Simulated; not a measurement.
# The vacancy V_Al in AlN (F-43m) at charge 0

One charge state (0) of a vacancy in AlN (F-43m), run in a cell of 54 host atoms with 1 Al taken out.

Calculated with an electronic-structure code; plane-wave PAW DFT, r2SCAN; relaxation and single points of a defect supercell.

## Step 1: Set-up

The cell holds 53 atoms: 26 Al and 27 N. Cell: a = 9.269 Å, b = 9.269 Å, c = 9.269 Å, α = 60.0°, β = 60.0°, γ = 60.0°. It derives from AlN (space group F-43m). Nearest the centre at fractional (0.333, 0.667, 0.667): N34 at 1.89 Å, N30 at 1.89 Å, N18 at 1.89 Å, N35 at 1.89 Å, Al23 at 3.09 Å, Al31 at 3.09 Å, Al5 at 3.09 Å, Al13 at 3.09 Å.

As a file:

```xyz
53
Lattice="0.0000 6.5542 6.5542 6.5542 0.0000 6.5542 6.5542 6.5542 0.0000" Properties=species:S:1:pos:R:3 pbc="T T T"
Al    0.0000    0.0000    0.0000
N     1.0924    1.0924    1.0924
Al    2.1847    2.1847    0.0000
N     3.2771    3.2771    1.0924
Al    4.3695    4.3695    0.0000
N     5.4618    5.4618    1.0924
Al    2.1847    0.0000    2.1847
N     3.2771    1.0924    3.2771
Al    4.3695    2.1847    2.1847
N     5.4618    3.2771    3.2771
Al    6.5542    4.3695    2.1847
N     7.6466    5.4618    3.2771
Al    4.3695    0.0000    4.3695
N     5.4618    1.0924    5.4618
Al    6.5542    2.1847    4.3695
N     7.6466    3.2771    5.4618
Al    8.7389    4.3695    4.3695
N     9.8313    5.4618    5.4618
Al    0.0000    2.1847    2.1847
N     1.0924    3.2771    3.2771
Al    2.1847    4.3695    2.1847
N     3.2771    5.4618    3.2771
Al    4.3695    6.5542    2.1847
N     5.4618    7.6466    3.2771
Al    2.1847    2.1847    4.3695
N     3.2771    3.2771    5.4618
Al    4.3695    4.3695    4.3695
N     5.4618    5.4618    5.4618
Al    6.5542    6.5542    4.3695
N     7.6466    7.6466    5.4618
Al    4.3695    2.1847    6.5542
N     5.4618    3.2771    7.6466
Al    6.5542    4.3695    6.5542
N     7.6466    5.4618    7.6466
N     9.8313    7.6466    7.6466
Al    0.0000    4.3695    4.3695
N     1.0924    5.4618    5.4618
Al    2.1847    6.5542    4.3695
N     3.2771    7.6466    5.4618
Al    4.3695    8.7389    4.3695
N     5.4618    9.8313    5.4618
Al    2.1847    4.3695    6.5542
N     3.2771    5.4618    7.6466
Al    4.3695    6.5542    6.5542
N     5.4618    7.6466    7.6466
Al    6.5542    8.7389    6.5542
N     7.6466    9.8313    7.6466
Al    4.3695    4.3695    8.7389
N     5.4618    5.4618    9.8313
Al    6.5542    6.5542    8.7389
N     7.6466    7.6466    9.8313
Al    8.7389    8.7389    8.7389
N     9.8313    9.8313    9.8313
```

The host's dielectric constants go in as inputs: 4.64 for the electrons alone, 8.51 with the ions, computed on the host (DFPT, PBEsol, on the r2SCAN cell), and a cell off the functional's own equilibrium shifts the ionic part.

The cell's shortest repeat is 9.3 Å.

The total moment is held at 3 μB.

## Step 2: Geometry, r2SCAN

Each atom starts 0.05 Å or so off its site in a random direction: a symmetric start keeps its symmetry, and would miss off-centre moves and Jahn–Teller distortions. Forces are taken at one point at (¼, ¼, ¼). The moment is locked at 3 μB to get this spin state; other moments, where tried, are runs of their own.

Input file q0_M3.relax/input.yaml:

```yaml
crystal:
  lattice:
    - [0.0, 6.55418986, 6.55418986]
    - [6.55418986, 0.0, 6.55418986]
    - [6.55418986, 6.55418986, 0.0]
  atoms:
    - { symbol: Al, position: [0.0, 0.0, 0.0] }
    - { symbol: "N", position: [0.08333333, 0.08333333, 0.08333333] }
    - { symbol: Al, position: [0.0, 0.0, 0.33333333] }
    - { symbol: "N", position: [0.08333333, 0.08333333, 0.41666667] }
    - { symbol: Al, position: [0.0, 0.0, 0.66666667] }
    - { symbol: "N", position: [0.08333333, 0.08333333, 0.75] }
    - { symbol: Al, position: [0.0, 0.33333333, 0.0] }
    - { symbol: "N", position: [0.08333333, 0.41666667, 0.08333333] }
    - { symbol: Al, position: [0.0, 0.33333333, 0.33333333] }
    - { symbol: "N", position: [0.08333333, 0.41666667, 0.41666667] }
    - { symbol: Al, position: [0.0, 0.33333333, 0.66666667] }
    - { symbol: "N", position: [0.08333333, 0.41666667, 0.75] }
    - { symbol: Al, position: [0.0, 0.66666667, 0.0] }
    - { symbol: "N", position: [0.08333333, 0.75, 0.08333333] }
    - { symbol: Al, position: [0.0, 0.66666667, 0.33333333] }
    - { symbol: "N", position: [0.08333333, 0.75, 0.41666667] }
    - { symbol: Al, position: [0.0, 0.66666667, 0.66666667] }
    - { symbol: "N", position: [0.08333333, 0.75, 0.75] }
    - { symbol: Al, position: [0.33333333, 0.0, 0.0] }
    - { symbol: "N", position: [0.41666667, 0.08333333, 0.08333333] }
    - { symbol: Al, position: [0.33333333, 0.0, 0.33333333] }
    - { symbol: "N", position: [0.41666667, 0.08333333, 0.41666667] }
    - { symbol: Al, position: [0.33333333, 0.0, 0.66666667] }
    - { symbol: "N", position: [0.41666667, 0.08333333, 0.75] }
    - { symbol: Al, position: [0.33333333, 0.33333333, 0.0] }
    - { symbol: "N", position: [0.41666667, 0.41666667, 0.08333333] }
    - { symbol: Al, position: [0.33333333, 0.33333333, 0.33333333] }
    - { symbol: "N", position: [0.41666667, 0.41666667, 0.41666667] }
    - { symbol: Al, position: [0.33333333, 0.33333333, 0.66666667] }
    - { symbol: "N", position: [0.41666667, 0.41666667, 0.75] }
    - { symbol: Al, position: [0.33333333, 0.66666667, 0.0] }
    - { symbol: "N", position: [0.41666667, 0.75, 0.08333333] }
    - { symbol: Al, position: [0.33333333, 0.66666667, 0.33333333] }
    - { symbol: "N", position: [0.41666667, 0.75, 0.41666667] }
    - { symbol: "N", position: [0.41666667, 0.75, 0.75] }
    - { symbol: Al, position: [0.66666667, 0.0, 0.0] }
    - { symbol: "N", position: [0.75, 0.08333333, 0.08333333] }
    - { symbol: Al, position: [0.66666667, 0.0, 0.33333333] }
    - { symbol: "N", position: [0.75, 0.08333333, 0.41666667] }
    - { symbol: Al, position: [0.66666667, 0.0, 0.66666667] }
    - { symbol: "N", position: [0.75, 0.08333333, 0.75] }
    - { symbol: Al, position: [0.66666667, 0.33333333, 0.0] }
    - { symbol: "N", position: [0.75, 0.41666667, 0.08333333] }
    - { symbol: Al, position: [0.66666667, 0.33333333, 0.33333333] }
    - { symbol: "N", position: [0.75, 0.41666667, 0.41666667] }
    - { symbol: Al, position: [0.66666667, 0.33333333, 0.66666667] }
    - { symbol: "N", position: [0.75, 0.41666667, 0.75] }
    - { symbol: Al, position: [0.66666667, 0.66666667, 0.0] }
    - { symbol: "N", position: [0.75, 0.75, 0.08333333] }
    - { symbol: Al, position: [0.66666667, 0.66666667, 0.33333333] }
    - { symbol: "N", position: [0.75, 0.75, 0.41666667] }
    - { symbol: Al, position: [0.66666667, 0.66666667, 0.66666667] }
    - { symbol: "N", position: [0.75, 0.75, 0.75] }
  host:
    repeats: [3, 3, 3]
    atoms:
      - { symbol: Al, position: [0.0, 0.0, 0.0] }
      - { symbol: "N", position: [0.25, 0.25, 0.25] }
basis:
  ecutwfc: 500
  xc_grid: 2
hamiltonian:
  xc: r2scan
  pseudopotentials: { kind: paw, paw: { folder: soft_1 } }
kpoints:
  mp_grid: { grid: [1, 1, 1], shift: [0.25, 0.25, 0.25] }
magnetization:
  spin_polarized: true
  initial_magnetization: 3
  spin_locking: { lock_magnetization: hard }
scf:
  occupations: { method: fixed }
  max_iter: 100
output:
  forces: true
  charged_corrections:
    epsilon: 4.64
    static_epsilon: 8.51
    defect_position: [0.333333, 0.666667, 0.666667]
relax:
  f_tol: 0.02
  max_steps: 80
  random_displacement: { amplitude: 0.05, seed: 6631 }
checkpoint:
  write: "../q0_M3.relax.run"
  compress: false
  write_wavefunctions: true
  write_every: 100000
```

Launch:

```console
dft run input.yaml --threads 4 --pin off --max-ram 7536MiB --backend cpu --events-out ev --progress --plain --runs-dir out
```

Numbers of over 12 decimals in the logs are rounded to 6 here.

Output:

```text
[... repeated set-up lines and file paths are left out, and long positions are rounded to six places ...]
Warning: This run holds its total moment fixed (magnetization.spin_locking.lock_magnetization: hard) and mixes its density by anderson or broyden (scf.mixing.algorithm, typed or taken by auto). [...]
Engine: dft, aarch64-unknown-linux-gnu
Pseudopotentials: kind: paw
Pseudopotential: Al, paw, valence charge 3, recommended cutoff 500 eV (meta_gga), soft_1/Al.paw
Pseudopotential: N, paw, valence charge 5, recommended cutoff 500 eV (meta_gga), soft_1/N.paw
Functional definition: r2SCAN
  parameter k0 = 0.174
  parameter k1 = 0.065
  parameter a1 = 4.9479
  exchange = r2scan_x(k0 = k0, k1 = k1, a1 = a1)
  correlation = r2scan_c
Crystal: 53 atoms, lattice volume = 563.102 Å³
Basis set: ecut = 500 eV, 14331 PW (Γ), exchange–correlation on 144×144×144 points (8 copies of the dense FFT grid, shifted against one another)
Bands: 161, of which v1, the nominal top of the filled ones, is band 107 counted from 1 (106 counted from 0)
Symmetry: 1 space group operations
k-points: 1
Non-local potential: Al, projectors of the file, l = 0: 2, l = 1: 2, l = 2: 1
Non-local potential: N, projectors of the file, l = 0: 2, l = 1: 2, l = 2: 1
PAW form: soft (Blöchl's): semilocal exchange-correlation on the pseudo side does not see the compensation charge
PAW frozen core: Al, regenerated for the run's functional (the file was generated under x = pbe(κ = 0.804, μ = 0.219515), c = pbe(β = 0.066725))
PAW frozen core: N, regenerated for the run's functional (the file was generated under x = pbe(κ = 0.804, μ = 0.219515), c = pbe(β = 0.066725))
PAW one-centre angular grid: Al, 302 points (default); XC on 160 Gauss nodes
PAW one-centre angular grid: N, 302 points (default); XC on 160 Gauss nodes
Initial density: superposition of atomic densities (chi_scale 0.1, normalization cell, long waves kept (reshape's long-wave potential 0.14 eV rms))
Starting moments: Σ|m| = 3 μB on 53 of 53 sites
Initial wavefunctions: pseudopotential atomic-orbital guess
Functional: x = r2scan, c = r2scan; τ floored in thin density (d = 2e-4 eV/Å³)
SCF iter   1: F=—  HF=-24539.308450 eV  |F-HF|=—  |Δ(HF+E_count)|=         —  Δρ=7.01e-2 (↑6.73e-2 ↓7.01e-2)  dr2=1.22e2  dr2_τ=3.58e0  dr2_m=1.47e0  M=3.000 μB ∫|m|=3.040 μB  β_m=1.20  ethr=3.10e-3  ⟨swp⟩=5.0  Hψ=1060  notcnv=0  defer=98
preconditioner: auto → Resta (q_TF=auto, 2.320 Å⁻¹)  ε∞=3.3  [insulator: Δε(μ)=1.031 eV  Ē_g=14.949 eV  n_scr=112 (ndim 8)  ℏωp=22.8 eV  f_vac=0.000  ε∞_Penn≈3.3]
spin=Collinear: Resta preconditioning applied to the charge; magnetization (m = ρ↑ − ρ↓) channel mixes plain (no charge-response kernel on spin).
SCF iter   2: F=—  HF=-24516.844123 eV  |F-HF|=—  |Δ(HF+E_count)|=    2.25e1  Δρ=3.55e-2 (↑3.55e-2 ↓3.53e-2)  dr2=3.41e1  dr2_τ=2.71e-1  dr2_m=1.16e-2  M=3.000 μB ∫|m|=3.313 μB  β_m=1.20  ethr=3.10e-3  ⟨swp⟩=3.0  Hψ=565  notcnv=0  defer=103  κ⁻¹=1.0e0(r=1)
SCF iter   3: F=—  HF=-24513.220140 eV  |F-HF|=—  |Δ(HF+E_count)|=    3.62e0  Δρ=1.80e-2 (↑1.80e-2 ↓1.77e-2)  dr2=4.60e0  dr2_τ=4.81e-2  dr2_m=1.15e-2  M=3.000 μB ∫|m|=3.419 μB  β_m=1.20  ethr=3.10e-3  ⟨swp⟩=2.5  Hψ=501  notcnv=0  defer=103  κ⁻¹=7.0e-2(r=2)
SCF iter   4: F=—  HF=-24513.754883 eV  |F-HF|=—  |Δ(HF+E_count)|=   5.35e-1  Δρ=1.17e-2 (↑1.17e-2 ↓1.17e-2)  dr2=1.58e0  dr2_τ=2.24e-2  dr2_m=2.23e-3  M=3.000 μB ∫|m|=3.408 μB  β_m=1.20  ethr=2.16e-3  ⟨swp⟩=2.5  Hψ=337  notcnv=0  defer=104  κ⁻¹=7.4e-3(r=3)
SCF iter   5: F=—  HF=-24513.909557 eV  |F-HF|=—  |Δ(HF+E_count)|=   1.55e-1  Δρ=2.31e-3 (↑2.00e-3 ↓2.31e-3)  dr2=5.50e-2  dr2_τ=1.29e-3  dr2_m=3.40e-3  M=3.000 μB ∫|m|=3.375 μB  β_m=1.20  ethr=7.40e-4  ⟨swp⟩=2.0  Hψ=369  notcnv=0  defer=102  κ⁻¹=7.5e-4(r=4)
SCF iter   6: F=—  HF=-24513.925120 eV  |F-HF|=—  |Δ(HF+E_count)|=   1.56e-2  Δρ=1.09e-3 (↑1.09e-3 ↓1.03e-3)  dr2=1.39e-2  dr2_τ=2.58e-4  dr2_m=1.78e-4  M=3.000 μB ∫|m|=3.390 μB  β_m=1.20  ethr=2.58e-5  ⟨swp⟩=2.0  Hψ=406  notcnv=0  defer=105  κ⁻¹=2.5e-4(r=5)
SCF iter   7: F=—  HF=-24513.928512 eV  |F-HF|=—  |Δ(HF+E_count)|=   3.39e-3  Δρ=6.05e-4 (↑5.60e-4 ↓6.05e-4)  dr2=3.87e-3  dr2_τ=6.32e-5  dr2_m=4.17e-5  M=3.000 μB ∫|m|=3.394 μB  β_m=1.20  ethr=6.53e-6  ⟨swp⟩=2.0  Hψ=416  notcnv=0  defer=105  κ⁻¹=2.2e-5(r=6)
SCF iter   8: F=—  HF=-24513.929421 eV  |F-HF|=—  |Δ(HF+E_count)|=   9.09e-4  Δρ=2.49e-4 (↑2.47e-4 ↓2.49e-4)  dr2=8.68e-4  dr2_τ=1.51e-5  dr2_m=6.64e-6  M=3.000 μB ∫|m|=3.389 μB  β_m=1.20  ethr=1.81e-6  ⟨swp⟩=2.5  Hψ=467  notcnv=0  defer=105  κ⁻¹=7.7e-6(r=7)
SCF iter   9: F=—  HF=-24513.929732 eV  |F-HF|=—  |Δ(HF+E_count)|=   3.10e-4  Δρ=9.42e-5 (↑8.94e-5 ↓9.42e-5)  dr2=1.59e-4  dr2_τ=1.92e-6  dr2_m=2.22e-6  M=3.000 μB ∫|m|=3.387 μB  β_m=1.20  ethr=4.07e-7  ⟨swp⟩=2.5  Hψ=408  notcnv=0  defer=105  κ⁻¹=1.8e-6(r=8)
SCF iter  10: F=—  HF=-24513.929780 eV  |F-HF|=—  |Δ(HF+E_count)|=   4.87e-5  Δρ=4.78e-5 (↑4.78e-5 ↓4.65e-5)  dr2=4.47e-5  dr2_τ=5.39e-7  dr2_m=5.30e-7  M=3.000 μB ∫|m|=3.387 μB  β_m=1.20  ethr=7.48e-8  ⟨swp⟩=2.0  Hψ=341  notcnv=0  defer=105  κ⁻¹=1.2e-6(r=8)
SCF iter  11: F=-24513.929781 eV  HF=-24513.929782 eV  |F-HF|=1.71e-6  |Δ(HF+E_count)|=   2.00e-6  Δρ=2.59e-5 (↑2.28e-5 ↓2.59e-5)  dr2=8.15e-6  dr2_τ=1.67e-7  dr2_m=1.91e-7  M=3.000 μB ∫|m|=3.386 μB  ethr=4.69e-9  ⟨swp⟩=2.0  Hψ=944  notcnv=0
SCF 1 converged in 11 iterations: F = -24513.929781 eV  dr2 = 8.15e-6
  greatest PAW one-centre occupation: 0.823 electrons in one spin orbital (limit 2), on the N atom at site 34 (counted from 0), in its partial waves of l = 0
relax step   1: F+E_penalty+E_count = -24513.92978052 eV  Δ(F+E_penalty+E_count) = +0.000e0 eV  max|allowed force component| = 2.213e0 eV/Å  Δτ_max = 0.0000 Å  (11 SCF iters, dr2 threshold 1.00e-5 eV, accepted)
[... the SCF cycles and remarks between the steps are left out from here to the last step ...]
relax step   2: F+E_penalty+E_count = -24515.78891259 eV  Δ(F+E_penalty+E_count) = -1.859e0 eV  max|allowed force component| = 1.012e0 eV/Å  Δτ_max = 0.1861 Å  (8 SCF iters, dr2 threshold 1.00e-4 eV, accepted)
relax step   3: F+E_penalty+E_count = -24516.26469110 eV  Δ(F+E_penalty+E_count) = -4.758e-1 eV  max|allowed force component| = 9.572e-2 eV/Å  Δτ_max = 0.0858 Å  (8 SCF iters, dr2 threshold 6.40e-5 eV, accepted)
relax step   4: F+E_penalty+E_count = -24516.26753088 eV  Δ(F+E_penalty+E_count) = -2.840e-3 eV  max|allowed force component| = 1.938e-2 eV/Å  Δτ_max = 0.0101 Å  (8 SCF iters, dr2 threshold 5.73e-7 eV, accepted)
iter 1 solved again at ethr=5.48e-11 eV; its pass at ethr=3.10e-3 eV (dr2=1.17e-7 eV) is discarded
SCF iter   1: F=—  HF=-24516.267531 eV  |F-HF|=—  |Δ(HF+E_count)|=         —  Δρ=3.10e-6 (↑2.41e-6 ↓3.10e-6)  dr2=1.17e-7  dr2_τ=1.45e-9  dr2_m=4.00e-9  M=3.000 μB ∫|m|=3.393 μB  β_m=1.20  ethr=5.48e-11  ⟨swp⟩=1.0  Hψ=760  notcnv=0  defer=98
SCF iter   2: F=-24516.267531 eV  HF=-24516.267531 eV  |F-HF|=1.53e-8  |Δ(HF+E_count)|=   2.15e-8  Δρ=1.94e-6 (↑1.79e-6 ↓1.94e-6)  dr2=5.55e-8  dr2_τ=5.65e-10  dr2_m=2.90e-10  M=3.000 μB ∫|m|=3.393 μB  ethr=4.69e-11  ⟨swp⟩=1.5  Hψ=742  notcnv=0
SCF 5 converged in 2 iterations: F = -24516.267531 eV  dr2 = 5.55e-8
relax step   5: F+E_penalty+E_count = -24516.26753091 eV  Δ(F+E_penalty+E_count) = -2.267e-8 eV  max|allowed force component| = 1.937e-2 eV/Å  Δτ_max = 0.0000 Å  (2 SCF iters, accepted)
NSCF: frozen V_eff on 1 k-points
the band table was solved once a step of the walk had ended and its energy, with any forces and stress, was formed, with the checks that follow a solve (1940 applications of the Hamiltonian). They found nothing against the state; [...]
iter 1 solved again at ethr=2.61e-11 eV; its pass at ethr=3.10e-3 eV (dr2=5.55e-8 eV) is discarded
SCF iter   1: F=—  HF=-24516.267531 eV  |F-HF|=—  |Δ(HF+E_count)|=         —  Δρ=1.94e-6 (↑1.79e-6 ↓1.94e-6)  dr2=5.55e-8  dr2_τ=5.65e-10  dr2_m=2.91e-10  M=3.000 μB ∫|m|=3.393 μB  β_m=1.20  ethr=2.61e-11  ⟨swp⟩=1.0  Hψ=900  notcnv=0
SCF iter   2: F=-24516.267531 eV  HF=-24516.267531 eV  |F-HF|=1.47e-8  |Δ(HF+E_count)|=   1.06e-8  Δρ=1.33e-6 (↑1.32e-6 ↓1.33e-6)  dr2=2.70e-8  dr2_τ=2.99e-10  dr2_m=1.77e-11  M=3.000 μB ∫|m|=3.393 μB  ethr=2.60e-11  ⟨swp⟩=3.0  Hψ=588  notcnv=0
SCF 6 converged in 2 iterations: F = -24516.267531 eV  dr2 = 2.70e-8
NSCF: frozen V_eff on 1 k-points
the band table was solved once a step of the walk had ended and its energy, with any forces and stress, was formed, with the checks that follow a solve (1303 applications of the Hamiltonian). They found nothing against the state; [...]
SCF converged after 2 iterations
Stability not checked: this state was not tested for a lower state beside it, because the mixer in use, unlike msr1, does not test its closes by its own steps (another_mixer; see scf.mixing.algorithm and scf.lower_state_search)
Magnetization: 3.0000 μB (108.0000 up, 105.0000 down)
Absolute magnetization: 3.3982 μB (∫|ρ↑−ρ↓|, with the PAW one-centre terms)
Spin contamination: 0.0349 ħ² per cell (⟨S²⟩ above its minimum at these occupations)
Per-site moments (μB) at R_I (Å): [(1.7890971792441944e-5, 0.779956), (-0.000476356, 0.780147), (1.5045013738009834e-5, 0.780182), [... 50 left out ...]
Free energy (F): -24516.267531 eV
Harris-Foulkes:  -24516.267531 eV  (|F-HF|=1.47e-8)
Internal energy: -24516.267531 eV  (E = F + TS)
E sigma→0 (E₀):  -24516.267531 eV
Fermi energy:    6.458186 (↑ 6.372622, ↓ 6.458186) eV
--- Per-component energies (eV) ---
  E_band       = 232.346125
  E_kinetic    = 4231.523205
  E_local      = -5878.895382  (includes V_loc(G=0)·N_el)
  E_nonlocal   = 1171.945255
  E_hartree    = 2171.797579
  E_xc         = -2558.573880
  E_vxc        = -3141.589259  (∫ρ·V_xc dr)
  E_paw        = -15860.609944  (= ΣΔE_a)
  E_vpaw       = -662.192355  (= ΣTr[D̂ρ^β])
  E_aug_tail   = -0.000222  (compensation charges beyond the density's cutoff)
  E_vtau       = 167.959980  (kinetic-family band-sum trace: ∫τ·v_τ [+ j·A + Jᵃ·Aᵃ] dr)
  E_ewald      = -7791.093082
  E_core_change = -2.361060  (= ΣΔE_core)
  E_smearing   = -0.000000  (= −TS)
  E_closure    = 0.000000  (closes the sum)
  Σ components = -24516.267531   (vs F -24516.267531, Δ=0.00e0)
--- Forces (eV/Å), atoms counted from 1 ---
  atom   1  Al     0.00230599    -0.00241752    -0.00127367
  atom   2  N     -0.00133959     0.00292782     0.00156292
  [... 2 atoms left out ...]
  atom   5  Al    -0.01193442    -0.00099364     0.00159943
  [... 7 atoms left out ...]
  atom  13  Al    -0.00090305     0.00269874    -0.00425901
  [... 4 atoms left out ...]
  atom  18  N      0.00180418     0.00385728     0.00026156
  [... 4 atoms left out ...]
  atom  23  Al     0.00342751    -0.01331859     0.01170625
  [... 1 atom left out ...]
  atom  25  Al    -0.00212252    -0.00242311     0.00343134
  [... 4 atoms left out ...]
  atom  30  N      0.01150937     0.00512249    -0.00350034
  atom  31  Al     0.00839590     0.00582787    -0.00269915
  [... 2 atoms left out ...]
  atom  34  N      0.00467106     0.00581347    -0.00198153
  atom  35  N      0.00406788     0.00534965    -0.00673208
  [... 16 atoms left out ...]
  atom  52  Al    -0.00645445    -0.00829670     0.00264133
  [... 1 atom left out ...]
  max |Σ_I F_I| component: 1.72e-2 eV/Å
--- Band table (eV) ---
  k-point 0 ↑: bands = ["-9.3207", "-8.6055", "-8.2088", "-8.2086", [... 153 left out ...] "17.7353", "17.7923", "18.2435", "18.5843"]
  k-point 0 ↓: bands = ["-9.2203", "-8.4902", "-8.1073", "-8.1071", [... 153 left out ...] "17.8397", "17.8948", "18.2939", "18.5905"]
--- Relaxed structure (5 steps of the walk, 5 accepted, 0 SCFs on fresh bases) ---
  F+E_penalty+E_count = -24516.26753091 eV   max|allowed force component| = 1.937e-2 eV/Å
  atoms:
    - { symbol: Al, position: [0.000975, -0.000833, -5.667567046072193e-5] }
    - { symbol: N, position: [0.084357, 0.082826, 0.083591] }
    [... 2 atoms left out ...]
    - { symbol: Al, position: [0.001784, 0.002090, 0.664854] }
    [... 7 atoms left out ...]
    - { symbol: Al, position: [0.001919, 0.664123, 0.002642] }
    [... 4 atoms left out ...]
    - { symbol: N, position: [0.056140, 0.759070, 0.759644] }
    [... 4 atoms left out ...]
    - { symbol: Al, position: [0.332263, 0.003259, 0.664687] }
    [... 1 atom left out ...]
    - { symbol: Al, position: [0.332364, 0.333519, 0.002734] }
    [... 4 atoms left out ...]
    - { symbol: N, position: [0.427364, 0.387699, 0.759673] }
    - { symbol: Al, position: [0.332302, 0.663842, 0.004061] }
    [... 2 atoms left out ...]
    - { symbol: N, position: [0.427468, 0.759001, 0.388221] }
    - { symbol: N, position: [0.428644, 0.760002, 0.760726] }
    [... 16 atoms left out ...]
    - { symbol: Al, position: [0.671986, 0.663769, 0.664670] }
    [... 1 atom left out ...]
```

Elapsed: 82 s, on 4 threads of Arm Neoverse V2, shared host; peak memory 1.8 GiB.

The steps of the relaxation:

| step | energy less that of the first step (eV) | largest force component (eV/Å) |
| --- | --- | --- |
| 1 | 0.0000 | 2.2129 |
| 2 | -1.8591 | 1.0119 |
| 3 | -2.3349 | 0.0957 |
| 4 | -2.3378 | 0.0194 |
| 5 | -2.3378 | 0.0194 |

The atoms that moved most (Å, from the sites as typed, ahead of the random displacement, the mean shift of all atoms taken out):

| atom | dx | dy | dz | length |
| --- | --- | --- | --- | --- |
| N35 | 0.139 | 0.140 | 0.141 | 0.242 |
| N34 | -0.125 | -0.124 | 0.126 | 0.217 |
| N30 | -0.124 | 0.125 | -0.123 | 0.215 |
| N18 | 0.126 | -0.123 | -0.122 | 0.214 |
| Al52 | -0.029 | 0.013 | 0.013 | 0.034 |
| Al31 | 0.011 | 0.011 | -0.029 | 0.033 |
| Al23 | 0.011 | -0.028 | 0.011 | 0.033 |
| Al33 | -0.008 | -0.008 | -0.022 | 0.025 |

The largest force component ends at 0.0194 eV/Å, within the tolerance of 0.02 eV/Å. The energy fell by 2.34 eV, counted from the randomly displaced start.

The atoms nearest to the centre after the run:

| atom | distance (Å) |
| --- | --- |
| N18 | 2.098 |
| N34 | 2.107 |
| N30 | 2.111 |
| N35 | 2.140 |
| Al5 | 3.091 |
| Al17 | 3.092 |
| Al13 | 3.093 |
| Al21 | 3.095 |
| Al33 | 3.098 |
| Al29 | 3.101 |
| Al25 | 3.102 |
| Al50 | 3.104 |
| Al46 | 3.106 |
| Al23 | 3.106 |
| Al31 | 3.110 |
| Al52 | 3.116 |

(Continued in part 2 of 2.)

[Logs are printed without paths, hosts, clocks, repeated set-up lines and the standing remarks that a program may print on its own settings, such as how far it seeks lower states.]

[Hosts, paths, dates, database ids (printed as entryN), source tags and the programs' standing remarks are cut or masked in the printed files.]

[A defect's name tells the site on which it was built; relaxed atoms can leave that site.]

[For some hosts the program warned that the k-mesh of the response run may be too coarse for force constants and the static dielectric constant; such warnings are not shown here.]
